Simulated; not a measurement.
# Bands, cutoff and cost in G0W0 for SiO2 (P2_1)

Aim: see how the G0W0 gap of SiO2 (P2_1) on LDA moves with empty bands and screening cutoff, and what each rung costs.

Calculated with an electronic-structure code; G0W0 on LDA, plane waves, PAW; PAW set soft_1.

## 1. Set-up

The structure is monoclinic, space group P2_1 (No. 4). The conventional cell has a = 4.931 Å, b = 8.180 Å, c = 5.005 Å, α = 90.00°, β = 118.37°, γ = 90.00°. Si has 4 O at 1.60 to 1.61 Å nearest. Nearest to Si lie 4 O at 1.60 to 1.62 Å. Nearest to O lie 2 Si at 1.61 to 1.62 Å. Nearest to O lie 2 Si at 1.60 Å. Nearest to O lie 2 Si at 1.61 Å. O has 2 Si at 1.61 Å nearest. Farther neighbours and most contacts between anions are not listed.

The cell and positions are those that the Materials Project relaxed with its own functionals (PBE, PBE+U or r2SCAN), kept fixed.

## 2. 160 empty bands, screening to 54 eV

G0W0 replaces the xc potential by the self-energy, built once from these orbitals. Only a window of levels is corrected, while the sums run over the empty bands that the input names. This step takes PAW set soft_1 files.

The input, input.yaml:

```yaml
crystal:
  lattice:
    - [4.9307837218, 0.0, 0.0]
    - [0.0, 8.17971366, 0.0]
    - [-2.3780493166, 0.0, 4.4040313598]
  atoms:
    - { symbol: Si, position: [0.58146214, 0.9377826, 0.34949101] }
    - { symbol: Si, position: [0.74575334, 0.56365971, 0.3062191] }
    - { symbol: Si, position: [0.41853786, 0.4377826, 0.65050899] }
    - { symbol: Si, position: [0.25424666, 0.06365971, 0.6937809] }
    - { symbol: O, position: [0.45117988, 0.94626616, 0.59021594] }
    - { symbol: O, position: [0.65077594, 0.75068899, 0.3094447] }
    - { symbol: O, position: [0.10910545, 0.54541515, 0.53409971] }
    - { symbol: O, position: [0.67750332, 0.51128639, 0.96943849] }
    - { symbol: O, position: [0.54882012, 0.44626616, 0.40978406] }
    - { symbol: O, position: [0.34922406, 0.25068899, 0.6905553] }
    - { symbol: O, position: [0.89089455, 0.04541515, 0.46590029] }
    - { symbol: O, position: [0.32249668, 0.01128639, 0.03056151] }
kpoints:
  mp_grid: { grid: [4, 2, 4] }
hamiltonian:
  xc: lda
  pseudopotentials: { kind: paw, paw: { folder: soft_1 }, xc_functional: pbe }
scf:
  occupations: { method: fixed }
gw:
  n_empty_bands: 160
  ecut_chi: 54
  qp_bands: [v4, c4]
  qp_kpoints: band_edges
  screening: { model: contour_deformation }
```

Launch:

```bash
$ dft run input.yaml --threads 3 --pin off --max-ram 92160MiB --backend cuda --events-out ev --progress --plain --runs-dir out --devices 1 --max-vram 13GiB
```

Numbers of over 12 decimals in the logs are rounded to 6 here.

Output:

```text
GPUs: using 1 of 1 available (devices: 1).
Engine: dft, x86_64-unknown-linux-gnu
Pseudopotentials: kind: paw
Pseudopotential: Si, paw, valence charge 4, recommended cutoff 420 eV (normal), soft_1/Si.paw
Pseudopotential: O, paw, valence charge 6, recommended cutoff 420 eV (normal), soft_1/O.paw
Functional definition: SPW92
  exchange = slater_x
  correlation = pw_c
device memory: the entry about to start is reckoned to put 2.2 GiB on a device that reports 45.5 GiB free (of which the cap on the GPU budget leaves the run 13.0 GiB)
GPU FFT provider: cuFFT
GPU libraries: cuBLAS 13.8.2, cuFFT 12.4.0, cuSOLVER 12.3.4
Crystal: 12 atoms, lattice volume = 177.625 Å³
Basis set: ecut = 420 eV, 3479 PW (Γ)
Bands: 44, of which v1, the nominal top of the filled ones, is band 32 counted from 1 (31 counted from 0)
Symmetry: 2 space group operations
Space group: P21 (ITA 4), of the structure as read, at distance tolerance 5.6e-5 Å
k-points: 20 of 32
Non-local potential: Si, projectors of the file, l = 0: 2, l = 1: 2, l = 2: 1
Non-local potential: O, projectors of the file, l = 0: 2, l = 1: 2, l = 2: 1
PAW form: soft (Blöchl's): semilocal exchange-correlation on the pseudo side does not see the compensation charge
PAW frozen core: Si, regenerated for the run's functional, and the local potential with it (the file was generated under x = pbe(κ = 0.804, μ = 0.219515), c = pbe(β = 0.066725))
PAW frozen core: O, regenerated for the run's functional, and the local potential with it (the file was generated under x = pbe(κ = 0.804, μ = 0.219515), c = pbe(β = 0.066725))
PAW one-centre angular grid: Si, 110 points (default); XC on 64 Gauss nodes
PAW one-centre angular grid: O, 110 points (default); XC on 64 Gauss nodes
Initial density: superposition of atomic densities (chi_scale 0.1, normalization cell, long waves kept (reshape's long-wave potential 0.01 eV rms))
Initial wavefunctions: pseudopotential atomic-orbital guess
GPU buffer pool allocated for 77760 grid points (all kernels)
GPU transforms: local potential and band sums: pruned to the plane-wave sphere, on 36×60×36
Functional: x = slater, c = lda
SCF iter   1: F=—  HF=-6897.408854 eV  |F-HF|=—  |Δ(HF+E_count)|=         —  Δρ=1.17e-1  dr2=2.20e1  ethr=3.10e-3  ⟨swp⟩=4.8  Hψ=3613  notcnv=0  defer=190
preconditioner: auto → Resta (q_TF=auto, 2.301 Å⁻¹)  ε∞=2.6  [insulator: Δε(μ)=7.239 eV  Ē_g=17.864 eV  n_scr=34 (ndim 8)  ℏωp=22.3 eV  f_vac=0.128  ε∞_Penn≈2.6]
SCF iter   2: F=—  HF=-6891.100817 eV  |F-HF|=—  |Δ(HF+E_count)|=    6.31e0  Δρ=4.07e-2  dr2=1.20e0  ethr=3.10e-3  ⟨swp⟩=4.2  Hψ=2467  notcnv=0  defer=186
SCF iter   3: F=—  HF=-6890.839837 eV  |F-HF|=—  |Δ(HF+E_count)|=   2.61e-1  Δρ=1.87e-2  dr2=3.68e-1  ethr=1.87e-3  ⟨swp⟩=2.0  Hψ=840  notcnv=0  defer=199
SCF iter   4: F=—  HF=-6890.755866 eV  |F-HF|=—  |Δ(HF+E_count)|=   8.40e-2  Δρ=1.50e-3  dr2=4.18e-3  ethr=5.75e-4  ⟨swp⟩=2.8  Hψ=1414  notcnv=0  defer=200
SCF iter   5: F=—  HF=-6890.758572 eV  |F-HF|=—  |Δ(HF+E_count)|=   2.71e-3  Δρ=8.57e-4  dr2=9.34e-4  ethr=6.54e-6  ⟨swp⟩=3.0  Hψ=1559  notcnv=0  defer=200
SCF iter   6: F=—  HF=-6890.758596 eV  |F-HF|=—  |Δ(HF+E_count)|=   2.33e-5  Δρ=3.96e-4  dr2=1.96e-4  ethr=1.46e-6  ⟨swp⟩=2.0  Hψ=1419  notcnv=0  defer=200
SCF iter   7: F=—  HF=-6890.758589 eV  |F-HF|=—  |Δ(HF+E_count)|=   7.11e-6  Δρ=8.37e-5  dr2=1.11e-5  ethr=3.06e-7  ⟨swp⟩=2.0  Hψ=1232  notcnv=0  defer=200
SCF iter   8: F=—  HF=-6890.758606 eV  |F-HF|=—  |Δ(HF+E_count)|=   1.79e-5  Δρ=1.29e-5  dr2=3.42e-7  ethr=1.73e-8  ⟨swp⟩=2.2  Hψ=1349  notcnv=0  defer=181
SCF iter   9: F=—  HF=-6890.758607 eV  |F-HF|=—  |Δ(HF+E_count)|=   6.79e-7  Δρ=8.98e-6  dr2=1.02e-7  ethr=1.56e-10  ⟨swp⟩=14.4  Hψ=4785  notcnv=0
SCF iter  10: F=-6890.758607 eV  HF=-6890.758607 eV  |F-HF|=2.78e-9  |Δ(HF+E_count)|=   1.02e-8  Δρ=2.40e-6  dr2=8.02e-9  ethr=1.56e-10  ⟨swp⟩=3.0  Hψ=2021  notcnv=0
SCF 1 converged in 10 iterations: F = -6890.758607 eV  dr2 = 8.02e-9
  greatest PAW one-centre occupation: 0.855 electrons in one spin orbital (limit 2), on the O atom at site 8 (counted from 0), in its partial waves of l = 0
device memory: the entry about to start is reckoned to put 2.2 GiB (of the 2.4 GiB reckoned in all, the device holds 0.2 GiB already) on a device that reports 54.2 GiB free (of which the cap on the GPU budget leaves the run 12.8 GiB)
NSCF: frozen V_eff on 20 k-points, pencils in batches of 32, up to order 176
the band table was solved once the SCF had ended and its energy, with any forces and stress, was formed, with the checks that follow a solve (3894 applications of the Hamiltonian). They found nothing against the state; the energy, forces and stress were not computed again (output.eigenvalues in the input reference)
device memory: the entry about to start is reckoned to put 4.7 GiB on a device that reports 54.4 GiB free (of which the cap on the GPU budget leaves the run 13.0 GiB)
NSCF: frozen V_eff on 20 k-points
G₀W₀ screening: q 1/20
[... further progress lines ...]
device memory: the entry about to start is reckoned to put 0.7 GiB on a device that reports 45.3 GiB free (of which the cap on the GPU budget leaves the run 13.0 GiB)
NSCF: frozen V_eff on 1 k-points
device memory: the entry about to start is reckoned to put 0.8 GiB on a device that reports 45.3 GiB free (of which the cap on the GPU budget leaves the run 13.0 GiB)
NSCF: frozen V_eff on 1 k-points
SCF converged after 10 iterations
Free energy (F): -6890.758607 eV
Harris-Foulkes:  -6890.758607 eV  (|F-HF|=2.78e-9)
Internal energy: -6890.758607 eV  (E = F + TS)
E sigma→0 (E₀):  -6890.758607 eV
Fermi energy:    0.723056 eV
--- Per-component energies (eV) ---
  E_band       = -390.818683
  E_kinetic    = 1546.532919
  E_local      = -4634.186696  (includes V_loc(G=0)·N_el)
  E_nonlocal   = 528.967586
  E_hartree    = 1732.536191
  E_xc         = -789.547735
  E_vxc        = -919.775222  (∫ρ·V_xc dr)
  E_paw        = -3165.170951  (= ΣΔE_a)
  E_vpaw       = -377.435128  (= ΣTr[D̂ρ^β])
  E_aug_tail   = 0.006864  (compensation charges beyond the density's cutoff)
  E_ewald      = -2111.009480
  E_core_change = 1.112695  (= ΣΔE_core)
  E_smearing   = -0.000000  (= −TS)
  E_closure    = -0.000000  (closes the sum)
  Σ components = -6890.758607   (vs F -6890.758607, Δ=0.00e0)
--- Band table (eV; the first three rows and the last of 20) ---
  k-point 0: bands = [... 28 lower, 0.1400, 0.3668, 0.5836, 0.7231, 6.2336, 8.5970, 9.1437, 9.5894, ... 8 higher]
  k-point 1: bands = [... 28 lower, -0.0101, 0.2522, 0.3971, 0.7220, 7.0127, 9.1060, 9.2929, 9.6868, ... 8 higher]
  k-point 2: bands = [... 28 lower, -0.1134, -0.0206, 0.1695, 0.7211, 8.5412, 8.8338, 9.5710, 9.7201, ... 8 higher]
  k-point 19: bands = [... 28 lower, 0.0847, 0.0847, 0.3837, 0.3837, 8.9359, 8.9359, 9.4016, 9.4016, ... 8 higher]
--- G₀W₀: contour deformation, 5 samples at zero and on the imaginary axis and 2 off it, 32 q-points, 160 empty bands' worth ---
  eigenvalues of the whole cell's RPA ε∞ on this k-mesh (on a slab, of 1 + 4πα/V) = 2.1976, 2.1989, 2.2041; static W/v taken at q = 0 is 0.454451
  gw.qp_kpoints: band_edges: 20 of 20 stored k-points solved, in 1 pass; an edge of the gap read off the rows below is read off those points alone
    ik  band        ε_KS         Σx   Σc(E_QP)       V_xc       Z   E_QP_lin       E_QP  E_QP is
     0    29      0.1400   -26.4978     4.4341   -20.6027  0.8130    -1.3400    -1.3209  root
     0    30      0.3668   -26.2670     4.3755   -20.4565  0.8143    -1.0864    -1.0682  root
     0    31      0.5836   -26.6684     4.3923   -20.8885  0.8150    -0.8205    -0.8039  root
     0    32      0.7231   -26.7515     4.3955   -20.9938  0.8150    -0.6550    -0.6392  root
     0    33      6.2336    -6.2498    -3.0779   -10.8157  0.8788     7.7338     7.7216  root
     0    34      8.5970    -8.1090    -3.5333   -13.7092  0.8626    10.6926    10.6638  root
     0    35      9.1437    -5.3933    -2.9523   -10.0347  0.8731    10.8512    10.8329  root
     0    36      9.5894    -6.0156    -3.5847   -11.8351  0.8643    11.8583    11.8242  root
     1    29     -0.0101   -26.3495     4.4437   -20.4386  0.8125    -1.4968    -1.4772  root
     1    30      0.2522   -26.1967     4.3810   -20.3805  0.8138    -1.2012    -1.1828  root
     1    31      0.3971   -26.5147     4.3913   -20.7142  0.8145    -1.0294    -1.0121  root
     1    32      0.7220   -26.7837     4.3992   -21.0236  0.8149    -0.6547    -0.6389  root
     1    33      7.0127    -6.6018    -3.0504   -11.2501  0.8750     8.6252     8.6106  root
     1    34      9.1060    -8.0438    -3.5131   -13.7095  0.8602    11.2909    11.2586  root
     1    35      9.2929    -5.3696    -3.0188   -10.1247  0.8725    11.0487    11.0292  root
     1    36      9.6868    -6.4752    -3.5407   -12.2334  0.8632    11.9383    11.9043  root
     2    29     -0.1134   -26.0845     4.4155   -20.2015  0.8126    -1.6007    -1.5810  root
     2    30     -0.0206   -26.0592     4.3815   -20.2078  0.8127    -1.5102    -1.4905  root
     2    31      0.1695   -26.2503     4.3772   -20.4509  0.8139    -1.2705    -1.2526  root
     2    32      0.7211   -26.8047     4.4010   -21.0434  0.8149    -0.6549    -0.6391  root
     2    33      8.5412    -8.0145    -3.4298   -13.4554  0.8630    10.5794    10.5523  root
     2    34      8.8338    -5.8274    -2.8759   -10.3620  0.8726    10.5101    10.4926  root
     2    35      9.5710    -4.3525    -2.9251    -8.8880  0.8765    11.1981    11.1815  root
     2    36      9.7201    -7.0727    -3.5642   -12.8890  0.8612    12.0078    11.9723  root
[...]
19    29      0.0847   -26.2730     4.4040   -20.4321  0.8134    -1.3707    -1.3522  root
    19    30      0.0847   -26.2730     4.4040   -20.4321  0.8134    -1.3707    -1.3522  root
    19    31      0.3837   -26.5461     4.4046   -20.7304  0.8141    -1.0448    -1.0273  root
    19    32      0.3837   -26.5461     4.4046   -20.7304  0.8141    -1.0448    -1.0273  root
    19    33      8.9359    -7.1104    -3.3291   -12.3895  0.8660    10.9114    10.8859  root
    19    34      8.9359    -7.1104    -3.3291   -12.3895  0.8660    10.9114    10.8859  root
    19    35      9.4016    -6.8595    -3.1848   -11.9954  0.8655    11.3787    11.3527  root
    19    36      9.4016    -6.8595    -3.1848   -11.9954  0.8655    11.3787    11.3527  root
```

The job ended after 35 s (1 × NVIDIA H100 80GB HBM3 (shared by 6 runs) with 3 threads of AMD EPYC 7R13 (Zen 3), shared host; peak memory 1.4 GiB).

This step gave:

- bands summed: 192
- RPA ε∞ on this mesh (eigenvalues): 2.198, 2.199, 2.204
- plane waves in the screening matrix: 149
- q-points in the mesh: 32
- G0W0 gap on the mesh: 8.361 eV
- k of the valence top: 0, 0, 0.25
- k of the conduction bottom: 0, 0, 0
- starting gap on the mesh: 5.511 eV
- Z at the valence top: 0.8149
- Z at the conduction bottom: 0.8788
- least direct G0W0 gap on the computed points: 8.361 eV

The gap on the mesh goes from 5.51 eV to 8.36 eV, a correction of +2.85 eV. Between the two edge states, bare exchange in place of the xc potential would open the gap by 10.33 eV, and correlation takes back 7.48 eV.

## 3. 452 empty bands, screening to 108 eV

Another rung: the empty bands reach about as high as the screening cutoff, so the two stay in balance.

input.yaml: that of step 2 with these lines changed.

```diff
@@ -26,4 +26,4 @@
 gw:
-  n_empty_bands: 160
-  ecut_chi: 54
+  n_empty_bands: 452
+  ecut_chi: 108
   qp_bands: [v4, c4]
```

Output:

```text
GPUs: using 1 of 1 available (devices: 1).
[...]
GPU FFT provider: cuFFT
GPU libraries: cuBLAS 13.8.2, cuFFT 12.4.0, cuSOLVER 12.3.4
Crystal: 12 atoms, lattice volume = 177.625 Å³
Basis set: ecut = 420 eV, 3479 PW (Γ)
Bands: 44, of which v1, the nominal top of the filled ones, is band 32 counted from 1 (31 counted from 0)
Symmetry: 2 space group operations
[...]
k-points: 20 of 32
[...]
GPU buffer pool allocated for 77760 grid points (all kernels)
[...]
SCF iter   1: F=—  HF=-6897.408854 eV  |F-HF|=—  |Δ(HF+E_count)|=         —  Δρ=1.17e-1  dr2=2.20e1  ethr=3.10e-3  ⟨swp⟩=4.8  Hψ=3613  notcnv=0  defer=190
[...]
SCF iter  10: F=-6890.758607 eV  HF=-6890.758607 eV  |F-HF|=2.78e-9  |Δ(HF+E_count)|=   1.02e-8  Δρ=2.40e-6  dr2=8.02e-9  ethr=1.56e-10  ⟨swp⟩=3.0  Hψ=2021  notcnv=0
SCF 1 converged in 10 iterations: F = -6890.758607 eV  dr2 = 8.02e-9
[...]
NSCF: frozen V_eff on 20 k-points, pencils in batches of 32, up to order 176
[...]
NSCF: frozen V_eff on 20 k-points
G₀W₀ screening: q 1/20
[... further progress lines ...]
[...]
SCF converged after 10 iterations
Free energy (F): -6890.758607 eV
[...]
Internal energy: -6890.758607 eV  (E = F + TS)
E sigma→0 (E₀):  -6890.758607 eV
Fermi energy:    0.723056 eV
[...]
--- Band table (eV; the first three rows and the last of 20) ---
  k-point 0: bands = [... 28 lower, 0.1400, 0.3668, 0.5836, 0.7231, 6.2336, 8.5970, 9.1437, 9.5894, ... 8 higher]
  k-point 1: bands = [... 28 lower, -0.0101, 0.2522, 0.3971, 0.7220, 7.0127, 9.1060, 9.2929, 9.6868, ... 8 higher]
  k-point 2: bands = [... 28 lower, -0.1134, -0.0206, 0.1695, 0.7211, 8.5412, 8.8338, 9.5710, 9.7201, ... 8 higher]
  k-point 19: bands = [... 28 lower, 0.0847, 0.0847, 0.3837, 0.3837, 8.9359, 8.9359, 9.4016, 9.4016, ... 8 higher]
[...]
0    29      0.1400   -26.4978     4.2326   -20.6027  0.8046    -1.5470    -1.5225  root
     0    30      0.3668   -26.2670     4.1717   -20.4565  0.8058    -1.2955    -1.2720  root
     0    31      0.5836   -26.6684     4.1806   -20.8885  0.8061    -1.0374    -1.0156  root
     0    32      0.7231   -26.7515     4.1824   -20.9938  0.8060    -0.8732    -0.8522  root
     0    33      6.2336    -6.2498    -3.1273   -10.8157  0.8751     7.6831     7.6722  root
     0    34      8.5970    -8.1090    -3.6900   -13.7092  0.8576    10.5308    10.5072  root
     0    35      9.1437    -5.3933    -3.0876   -10.0347  0.8700    10.7125    10.6975  root
     0    36      9.5894    -6.0156    -3.8479   -11.8351  0.8607    11.5868    11.5610  root
[...]
19    33      8.9359    -7.1104    -3.4837   -12.3895  0.8616    10.7521    10.7313  root
    19    34      8.9359    -7.1104    -3.4837   -12.3895  0.8616    10.7521    10.7313  root
    19    35      9.4016    -6.8595    -3.3499   -11.9954  0.8612    11.2086    11.1876  root
    19    36      9.4016    -6.8595    -3.3499   -11.9954  0.8612    11.2086    11.1876  root
```

The job ended after 44 s (1 × NVIDIA H100 80GB HBM3 (shared by 6 runs) with 3 threads; peak memory 2.3 GiB; 82 s of CPU time).

This step gave:

- bands summed: 484
- RPA ε∞ on this mesh (eigenvalues): 2.187, 2.191, 2.195
- plane waves in the screening matrix: 447
- q-points in the mesh: 32
- G0W0 gap on the mesh: 8.524 eV
- k of the valence top: 0, 0, 0.25
- k of the conduction bottom: 0, 0, 0
- starting gap on the mesh: 5.511 eV
- Z at the valence top: 0.8060
- Z at the conduction bottom: 0.8751
- least direct G0W0 gap on the computed points: 8.524 eV

Against the run with 4×2×4 mesh, 160 empty bands, screening to 54 eV, PAW set soft_1 files, the gap moves by +0.16 eV.

## 4. 974 empty bands, screening to 180 eV

input.yaml: that of step 3 with these lines changed.

```diff
@@ -26,4 +26,4 @@
 gw:
-  n_empty_bands: 452
-  ecut_chi: 108
+  n_empty_bands: 974
+  ecut_chi: 180.0
   qp_bands: [v4, c4]
```

Output:

```text
GPUs: using 1 of 1 available (devices: 1).
[...]
GPU FFT provider: cuFFT
GPU libraries: cuBLAS 13.8.2, cuFFT 12.4.0, cuSOLVER 12.3.4
Crystal: 12 atoms, lattice volume = 177.625 Å³
Basis set: ecut = 420 eV, 3479 PW (Γ)
Bands: 44, of which v1, the nominal top of the filled ones, is band 32 counted from 1 (31 counted from 0)
Symmetry: 2 space group operations
[...]
k-points: 20 of 32
[...]
0    36      9.5894    -6.0156    -3.9413   -11.8351  0.8603    11.4906    11.4676  root
[...]
19    33      8.9359    -7.1104    -3.5730   -12.3895  0.8603    10.6604    10.6420  root
    19    34      8.9359    -7.1104    -3.5730   -12.3895  0.8603    10.6604    10.6420  root
    19    35      9.4016    -6.8595    -3.4489   -11.9954  0.8601    11.1069    11.0886  root
    19    36      9.4016    -6.8595    -3.4489   -11.9954  0.8601    11.1069    11.0886  root
[key lines of the parts left out:]
SCF converged after 10 iterations
Free energy (F): -6890.758607 eV
Fermi energy:    0.723056 eV
```

The job ended after 2.4 min (1 × NVIDIA H100 80GB HBM3 (shared by 6 runs) with 3 threads; peak memory 5.3 GiB).

Numbers from this step:

| Item | Value |
| --- | --- |
| bands summed | 1006 |
| RPA ε∞ on this mesh (eigenvalues) | 2.175, 2.177, 2.182 |
| plane waves in the screening matrix | 985 |
| G0W0 gap on the mesh | 8.733 eV |
| k of the valence top | 0, 0, 0 |
| k of the conduction bottom | 0, 0, 0 |
| starting gap on the mesh | 5.511 eV |
| least direct G0W0 gap on the computed points | 8.733 eV |

Against the run with 4×2×4 mesh, 452 empty bands, screening to 108 eV, PAW set soft_1 files, the gap moves by +0.21 eV.

## 5. Changing the k mesh: 2×2×2 mesh, 452 empty bands, screening to 108 eV, PAW set soft_1 files

A second mesh at equal bands and cutoff isolates the sampling error. Bands and cutoff differ from the step before, so it is read against an earlier run that matches them.

input.yaml: that of step 4 with these lines changed.

```diff
@@ -19,3 +19,3 @@
 kpoints:
-  mp_grid: { grid: [4, 2, 4] }
+  mp_grid: { grid: [2, 2, 2] }
 hamiltonian:
@@ -26,4 +26,4 @@
 gw:
-  n_empty_bands: 974
-  ecut_chi: 180.0
+  n_empty_bands: 452
+  ecut_chi: 108
   qp_bands: [v4, c4]
```

Output:

```text
GPUs: using 1 of 1 available (devices: 1).
[...]
GPU FFT provider: cuFFT
GPU libraries: cuBLAS 13.8.2, cuFFT 12.4.0, cuSOLVER 12.3.4
Crystal: 12 atoms, lattice volume = 177.625 Å³
Basis set: ecut = 420 eV, 3479 PW (Γ)
Bands: 44, of which v1, the nominal top of the filled ones, is band 32 counted from 1 (31 counted from 0)
Symmetry: 2 space group operations
[...]
k-points: 8
[...]
0    36      9.5899    -5.9860    -3.8754   -11.8340  0.8594    11.5894    11.5625  root
[...]
7    33      8.9368    -7.0930    -3.5074   -12.3923  0.8605    10.7499    10.7286  root
     7    34      8.9368    -7.0930    -3.5074   -12.3923  0.8605    10.7499    10.7286  root
     7    35      9.4027    -6.8378    -3.3708   -11.9922  0.8602    11.2078    11.1862  root
     7    36      9.4027    -6.8378    -3.3708   -11.9922  0.8602    11.2078    11.1862  root
[key lines of the parts left out:]
SCF converged after 9 iterations
Free energy (F): -6890.741393 eV
Fermi energy:    0.724599 eV
```

Elapsed: 10 s, on 1 × NVIDIA H100 80GB HBM3 (shared by 6 runs) with 3 threads; peak memory 1.5 GiB.

This step gave:

| Item | Value |
| --- | --- |
| bands summed | 484 |
| RPA ε∞ on this mesh (eigenvalues) | 2.196, 2.205, 2.221 |
| plane waves in the screening matrix | 447 |
| G0W0 gap on the mesh | 8.540 eV |
| k of the valence top | 0, 0, -0.5 |
| k of the conduction bottom | 0, 0, 0 |
| starting gap on the mesh | 5.510 eV |
| least direct G0W0 gap on the computed points | 8.544 eV |

Against the run with 4×2×4 mesh, 452 empty bands, screening to 108 eV, PAW set soft_1 files, the gap moves by +0.016 eV. A band edge is found at another k point on this mesh.

(Continued in part 2 of 2.)

[Paths, hosts, dates, memory and timing lines, banners, echoed tables and standing remarks are left out of the program output.]

[Logs are printed without paths, hosts, clocks, repeated set-up lines and the standing remarks that a program may print on its own settings, such as how far it seeks lower states.]

[Runs of the session that timed out or met a known fault of the program may be left out.]

[Cells called generated may have been cut or substituted from an entry of the Crystallography Open Database or the Materials Project.]

[Hosts, paths, dates, database ids (printed as entryN), source tags and the programs' standing remarks are cut or masked in the printed files.]
